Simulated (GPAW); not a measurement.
# CdTe (F-43m): G0W0 with GPAW, start to end

Aim: the G0W0 gap of CdTe (F-43m) on LDA, step by step.

Calculated with GPAW 26.7.0; LDA and many-body steps on it, plane waves.

Report form: the programs' logs are mostly left out.

The database entry behind the starting cell differs from later determinations by our own check (an axis about 1.1 % short against later determinations), so it need not match the best structure at ambient conditions.

## (1) Starting point

The structure is cubic, space group F-43m (No. 216). Conventional cell: a = 6.410 Å, b = 6.410 Å, c = 6.410 Å, α = 90.00°, β = 90.00°, γ = 90.00°. Nearest to Cd lie 4 Te at 2.78 Å. Nearest to Te lie 4 Cd at 2.78 Å. Farther neighbours and most contacts between anions are not listed.

Coordinates:

```cif
data_structure
_symmetry_space_group_name_H-M 'P 1'
_symmetry_Int_Tables_number 1
_cell_length_a 4.5326
_cell_length_b 4.5326
_cell_length_c 4.5326
_cell_angle_alpha 60.000
_cell_angle_beta 60.000
_cell_angle_gamma 60.000
_cell_volume 65.84
loop_
_atom_site_label
_atom_site_type_symbol
_atom_site_fract_x
_atom_site_fract_y
_atom_site_fract_z
_atom_site_occupancy
Cd1 Cd 0.00000 0.00000 0.00000 1
Te2 Te 0.25000 0.25000 0.25000 1
```

The cell and positions come from the Crystallography Open Database and are kept as given unless a step says otherwise. Spin-orbit coupling is left out unless a step names it.

## (2) Ground state

This step: GPAW 26.7.0; DFT, LDA, plane waves, PAW.

The ground-state density comes first.

Input file run.py:

```python
import json
import numpy as np
from gpaw.mpi import world
from ase import Atoms
from gpaw import GPAW, PW, FermiDirac

atoms = Atoms(['Cd', 'Te'],
    cell=[[0.0000000000, 3.2050000000, 3.2050000000],
      [3.2050000000, 0.0000000000, 3.2050000000],
      [3.2050000000, 3.2050000000, 0.0000000000]],
    scaled_positions=[[0.0000000000, 0.0000000000, 0.0000000000],
      [0.2500000000, 0.2500000000, 0.2500000000]],
    pbc=(True, True, True))
calc = GPAW(mode=PW(450),
    xc='LDA',
    kpts={'size': (6, 6, 6), 'gamma': True},
    occupations=FermiDirac(0.001),
    nbands=-7,
    convergence={'density': 1e-6, 'bands': -3},
    maxiter=100,
    txt='gs.txt')
atoms.calc = calc
res = {'energy': atoms.get_potential_energy()}
kpts = calc.get_ibz_k_points()
res['kpts'] = kpts
res['eigenvalues'] = [calc.get_eigenvalues(kpt=k) for k in range(len(kpts))]
res['n_electrons'] = calc.get_number_of_electrons()
calc.write('gs.gpw')

if world.rank == 0:
    with open('result.json', 'w') as f:
        json.dump(res, f, default=lambda x: x.tolist())
```

On the command line:

```sh
$ mpirun -n 4 gpaw python run.py
```

The job ended after 3.8 s (4 MPI ranks of Intel Xeon 6975P-C (Granite Rapids), shared host; peak memory 0.6 GiB).

Numbers from this step:

```yaml
total_energy: -6.297 eV
gap: 0.6080 eV
k_of_the_valence_top: 0, 0, 0
k_of_the_conduction_bottom: 0, 0, 0
least_direct_gap: 0.6080 eV
```

The gap is direct, at Γ.

## (3) Bands along the symmetry lines

Levels along a band path, at the cheap level, show where the edges lie and whether the meshes to come will hold them.

Input file run.py:

```python
import json
import numpy as np
from gpaw.mpi import world
from gpaw import GPAW

path = [[0.000000, 0.000000, 0.000000],
    [-0.062500, -0.062500, 0.000000],
    [-0.125000, -0.125000, 0.000000],
    [-0.187500, -0.187500, 0.000000],
    [-0.250000, -0.250000, 0.000000],
    [-0.312500, -0.312500, 0.000000],
    [-0.375000, -0.375000, 0.000000],
    [-0.437500, -0.437500, 0.000000],
    [-0.500000, -0.500000, 0.000000],
    [-0.484375, -0.484375, 0.031250],
    [-0.468750, -0.468750, 0.062500],
    [-0.453125, -0.453125, 0.093750],
    [-0.437500, -0.437500, 0.125000],
    [-0.421875, -0.421875, 0.156250],
    [-0.406250, -0.406250, 0.187500],
    [-0.390625, -0.390625, 0.218750],
    [-0.375000, -0.375000, 0.250000],
    [-0.375000, 0.000000, 0.375000],
    [-0.328125, 0.000000, 0.328125],
    [-0.281250, 0.000000, 0.281250],
    [-0.234375, 0.000000, 0.234375],
    [-0.187500, 0.000000, 0.187500],
    [-0.140625, 0.000000, 0.140625],
    [-0.093750, 0.000000, 0.093750],
    [-0.046875, 0.000000, 0.046875],
    [0.000000, 0.000000, 0.000000],
    [0.000000, 0.000000, 0.062500],
    [0.000000, 0.000000, 0.125000],
    [0.000000, 0.000000, 0.187500],
    [0.000000, 0.000000, 0.250000],
    [0.000000, 0.000000, 0.312500],
    [0.000000, 0.000000, 0.375000],
    [0.000000, 0.000000, 0.437500],
    [0.000000, 0.000000, 0.500000],
    [-0.062500, -0.031250, 0.468750],
    [-0.125000, -0.062500, 0.437500],
    [-0.187500, -0.093750, 0.406250],
    [-0.250000, -0.125000, 0.375000],
    [-0.312500, -0.156250, 0.343750],
    [-0.375000, -0.187500, 0.312500],
    [-0.437500, -0.218750, 0.281250],
    [-0.500000, -0.250000, 0.250000],
    [-0.500000, -0.281250, 0.218750],
    [-0.500000, -0.312500, 0.187500],
    [-0.500000, -0.343750, 0.156250],
    [-0.500000, -0.375000, 0.125000],
    [-0.500000, -0.406250, 0.093750],
    [-0.500000, -0.437500, 0.062500],
    [-0.500000, -0.468750, 0.031250],
    [-0.500000, -0.500000, 0.000000]]
calc = GPAW('gs.gpw').fixed_density(kpts=path,
    symmetry='off',
    nbands=19,
    convergence={'bands': 15},
    txt='bands.txt')
res = {}
kpts = calc.get_ibz_k_points()
res['kpts'] = kpts
res['eigenvalues'] = [calc.get_eigenvalues(kpt=k) for k in range(len(kpts))]
res['n_electrons'] = calc.get_number_of_electrons()

if world.rank == 0:
    with open('result.json', 'w') as f:
        json.dump(res, f, default=lambda x: x.tolist())
```

On the command line:

```sh
$ mpirun -n 4 gpaw python run.py
```

Wall time 5.7 s (4 MPI ranks); peak memory 0.72 GiB; 22 s of CPU time.

This step gave:

```
gap                        : 0.6080 eV
k of the valence top       : 0, 0, 0
k of the conduction bottom : 0, 0, 0
least direct gap           : 0.6080 eV
```

The gap is 0.608 eV, as in the run before at this level.

The electronic bands at the labelled points (eV, zero at the top of the highest filled band):

```csv
point,band 6,band 7,band 8,band 9,band 10,band 11,band 12,band 13
Γ,-8.06,0.00,0.00,0.00,0.61,4.49,4.49,4.49
halfway,-8.04,-2.81,-1.18,-1.18,2.86,3.15,6.45,6.45
X,-7.55,-4.55,-2.01,-2.01,2.38,2.55,8.79,9.16
halfway,-7.52,-4.52,-2.33,-1.93,2.53,3.12,8.06,8.50
U,-7.49,-4.46,-2.76,-1.67,2.74,4.45,7.27,7.46
jump to K,-7.49,-4.46,-2.76,-1.67,2.74,4.45,7.27,7.46
halfway,-8.01,-3.18,-1.62,-0.49,2.75,4.76,5.23,5.32
Γ,-8.06,0.00,0.00,0.00,0.61,4.49,4.49,4.49
halfway,-8.06,-2.89,-0.47,-0.47,1.86,5.07,5.07,5.26
L,-7.69,-4.70,-0.84,-0.84,1.67,5.11,5.11,6.87
halfway,-7.59,-4.50,-2.23,-1.38,3.17,4.45,5.93,7.16
W,-7.45,-4.43,-2.49,-2.39,4.26,4.56,5.45,6.18
halfway,-7.50,-4.50,-2.26,-2.22,3.12,3.23,7.42,7.50
X,-7.55,-4.55,-2.01,-2.01,2.38,2.55,8.79,9.16
```

## (4) Empty states on the mesh, 4×4×4 mesh, 786 bands

The sums over transitions need many empty states on a uniform mesh; this step solves for them.

Input file run.py:

```python
import json
import numpy as np
from gpaw.mpi import world
from gpaw import GPAW

calc = GPAW('gs.gpw').fixed_density(kpts={'size': (4, 4, 4), 'gamma': True},
    parallel={'domain': 1, 'band': 1},
    txt='nscf.txt')
calc.diagonalize_full_hamiltonian(nbands=786)
calc.write('full.gpw', mode='all')
res = {}
kpts = calc.get_ibz_k_points()
res['kpts'] = kpts
res['eigenvalues'] = [calc.get_eigenvalues(kpt=k) for k in range(len(kpts))]
res['n_electrons'] = calc.get_number_of_electrons()

if world.rank == 0:
    with open('result.json', 'w') as f:
        json.dump(res, f, default=lambda x: x.tolist())
```

On the command line:

```sh
$ mpirun -n 4 gpaw python run.py
```

It took 7.2 s on 4 MPI ranks; peak memory 1.4 GiB; 28 s of CPU time.

This step gave:

```yaml
gap: 0.6080 eV
k_of_the_valence_top: 0, 0, 0
k_of_the_conduction_bottom: 0, 0, 0
least_direct_gap: 0.6080 eV
k_points_computed: 8
lowest_point_of_the_top_converged_band_above_the_valence_top: 288.3022 eV
```

On this mesh the gap is 0.608 eV.

## (5) Screening and self-energy, 4×4×4 mesh, 361 bands, screening to 180 eV

G0W0 replaces the xc potential by the self-energy, built once from these orbitals. Only a window of levels is corrected, while the sums run over the empty bands that the input names.

This step: G0W0 on LDA, plane waves, PAW.

Input file run.py:

```python
import json
import numpy as np
from gpaw.mpi import world
from gpaw.response.g0w0 import G0W0

gw = G0W0('full.gpw',
    filename='gw',
    kpts=[0],
    bands=(7, 11),
    ecut=180,
    nbands=361,
    integrate_gamma='WS',
    ppa=True)
gw.calculate()
res = {mode: {k: v for k, v in r.items() if k != 'sigma_eskwn'}
       for mode, r in gw.all_results.items()}

if world.rank == 0:
    with open('result.json', 'w') as f:
        json.dump(res, f, default=lambda x: x.tolist())
```

On the command line:

```sh
$ mpirun -n 4 gpaw python run.py
```

The job ended after 1.8 min (4 MPI ranks; peak memory 1.6 GiB).

Numbers from this step:

```yaml
g0w0_gap_on_the_points_computed: 1.542 eV
least_direct_g0w0_gap_on_the_computed_points: 1.542 eV
z_at_the_valence_top: 0.7909
z_at_the_conduction_bottom: 0.8031
starting_gap_on_the_mesh: 0.6080 eV
k_of_the_valence_top: 0, 0, 0
k_of_the_conduction_bottom: 0, 0, 0
```

The gap on the mesh goes from 0.61 eV to 1.54 eV, a correction of +0.93 eV.

Limits: finite bands, cutoff and mesh; no spin-orbit coupling; coarse k mesh. v1 is the top filled band, c1 the lowest empty one. Levels before and after the correction, in eV, zero at the valence-band top of each column:

```csv
,conduction bottom,valence top
Kohn-Sham,0.61,0.00
G0W0,1.54,0.00
```

```csv
,level,energy (eV)
Kohn-Sham,Γ v2-v1,0.000
Kohn-Sham,Γ c1,0.608
Kohn-Sham,Γ c2,4.490
G0W0,Γ v2-v1,0.000
G0W0,Γ c1,1.542
G0W0,Γ c2,5.156
```

## (6) Where the time went

Times are wall times on 4 MPI ranks of Intel Xeon 6975P-C (Granite Rapids), shared host, good to a factor of about two.

```csv
step,time,share,memory (GiB)
ground state,3.8 s,3 %,0.6
bands along the symmetry lines,5.7 s,4 %,0.72
empty states on the mesh,7.2 s,6 %,1.4
screening and self-energy,1.8 min,87 %,1.6
```

## (7) What came out

- LDA gap: 0.61 eV, direct
- G0W0 gap on the mesh: 1.54 eV
- GW settings: 4×4×4 mesh, 361 bands, screening to 180 eV, Godby-Needs plasmon pole
- known limits: not at the basis limit; no spin-orbit coupling; coarse k mesh

In words: G0W0 moves the gap on the mesh from 0.61 eV to 1.54 eV (+0.93 eV), with Z of 0.79 and 0.80 at the edges. Only 1 of the mesh's irreducible points was corrected, so a valley elsewhere could overtake. The dearest step here is «screening and self-energy». Bands and cutoff are finite, so the gap is not at the basis limit. The miss can reach some tenths of an eV and take either sign; the mesh is an error of its own. These stock PAW sets were not made for GW; the filled d or f shell of Te lies in the frozen core, which bears on start and correction. In the G0W0 run levels were corrected at 1 k point alone, so a gap called «on the mesh» is the least over those, and an edge elsewhere would be missed. The 4×4×4 mesh is coarse for this cell, which bears on the long-range parts of exchange and screening. The many-body steps are scalar-relativistic: spin-orbit coupling is not in them.

[Paths, hosts, dates, memory and timing lines, banners, echoed tables and standing remarks are left out of the program output.]

[Logs are printed without paths, hosts, clocks, repeated set-up lines and the standing remarks that a program may print on its own settings, such as how far it seeks lower states.]

[Runs of the session that timed out or met a known fault of the program may be left out.]

[Hosts, paths, dates, database ids (printed as entryN), source tags and the programs' standing remarks are cut or masked in the printed files.]
